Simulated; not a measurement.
## ZnSe (Stilleite, F-43m): free strain along [001] against strain, fitted and tested on a withheld row

System: ZnSe (Stilleite, F-43m), 1 Zn and 1 Se in the cell. From the study “ZnSe (Stilleite, F-43m) under uniaxial strain along [110]”.

Method: DFT LDA, scalar-relativistic, plane waves, PAW; PAW set soft_1. Settings shared by all rows: cutoff 420 eV. The PAW files were made for PBE; the program adapts parts of them to the functional of the run, but their partial waves stay those of PBE, an approximation that was not tested in this session. Only the zone centre was solved, so an instability at another wavevector cannot show here.

Stress is positive in compression; energies are extrapolated to zero smearing, and E0 is that at rest; the edges not held and the atoms are relaxed in each cell.

Results; the value marked ? is withheld:

| strain (%) | free strain along [001] (%) |
| --- | --- |
| -4 | 2.342 |
| -3 | ? |
| -2 | 1.191 |
| -1 | 0.601 |
| 0 | 0.000 |
| 1 | -0.623 |
| 2 | -1.242 |
| 3 | -1.872 |
| 4 | -2.512 |

**Question.** What free strain along [001] should the row at strain = -3 % hold? Fit a suitable law to the other rows.

**Law.** A free edge answers a strain in proportion at first, so a cubic holds the ratio and its change. In symbols, y = c0 + c1 x + c2 x² + c3 x³, both in %, with free strain along [001] in %.

**Fit.** Least squares on 8 rows gives c0 = -0.0042358, c1 = -0.6095, c2 = -0.0050473 and c3 = 1.7783e-4.

| strain (%) | computed | fit | computed − fit |
| --- | --- | --- | --- |
| -4 | 2.342 | 2.3416 | 0.0004 |
| -2 | 1.191 | 1.1932 | -0.0022 |
| -1 | 0.601 | 0.6000 | 0.0010 |
| 0 | 0.000 | -0.0042 | 0.0042 |
| 1 | -0.623 | -0.6186 | -0.0044 |
| 2 | -1.242 | -1.2420 | 0.0000 |
| 3 | -1.872 | -1.8734 | 0.0014 |
| 4 | -2.512 | -2.5116 | -0.0004 |

At zero strain the ratio is −c1 = 0.61, the Poisson ratio for this pair of directions.

**Prediction.** At strain = -3 % the law predicts 1.7740 %. The computed value is 1.772 %, 0.0020 below the prediction (0.1 % of it). The row lies between fitted rows, so this is an interpolation. The miss is about equal to the rms residual of the fit, 0.0024.

Wall times in the study that this comes from, which may hold more runs than are used here (LDA, ZnSe, 2 atoms, cutoff 420 eV), all on 4 threads of Arm Neoverse V1, shared host:

| run | k-mesh | runs | wall time |
| --- | --- | --- | --- |
| cell relaxation | 8×8×8 | 1 | 4.5 s |
| cell relaxation | 12×12×12 | 9 | 4.5 to 36 s each |
| DFPT phonons | 12×12×12 | 9 | 55 to 64 s each |

[Hosts, paths, dates, database ids (printed as entryN), source tags and the programs' standing remarks are cut or masked in the printed files.]
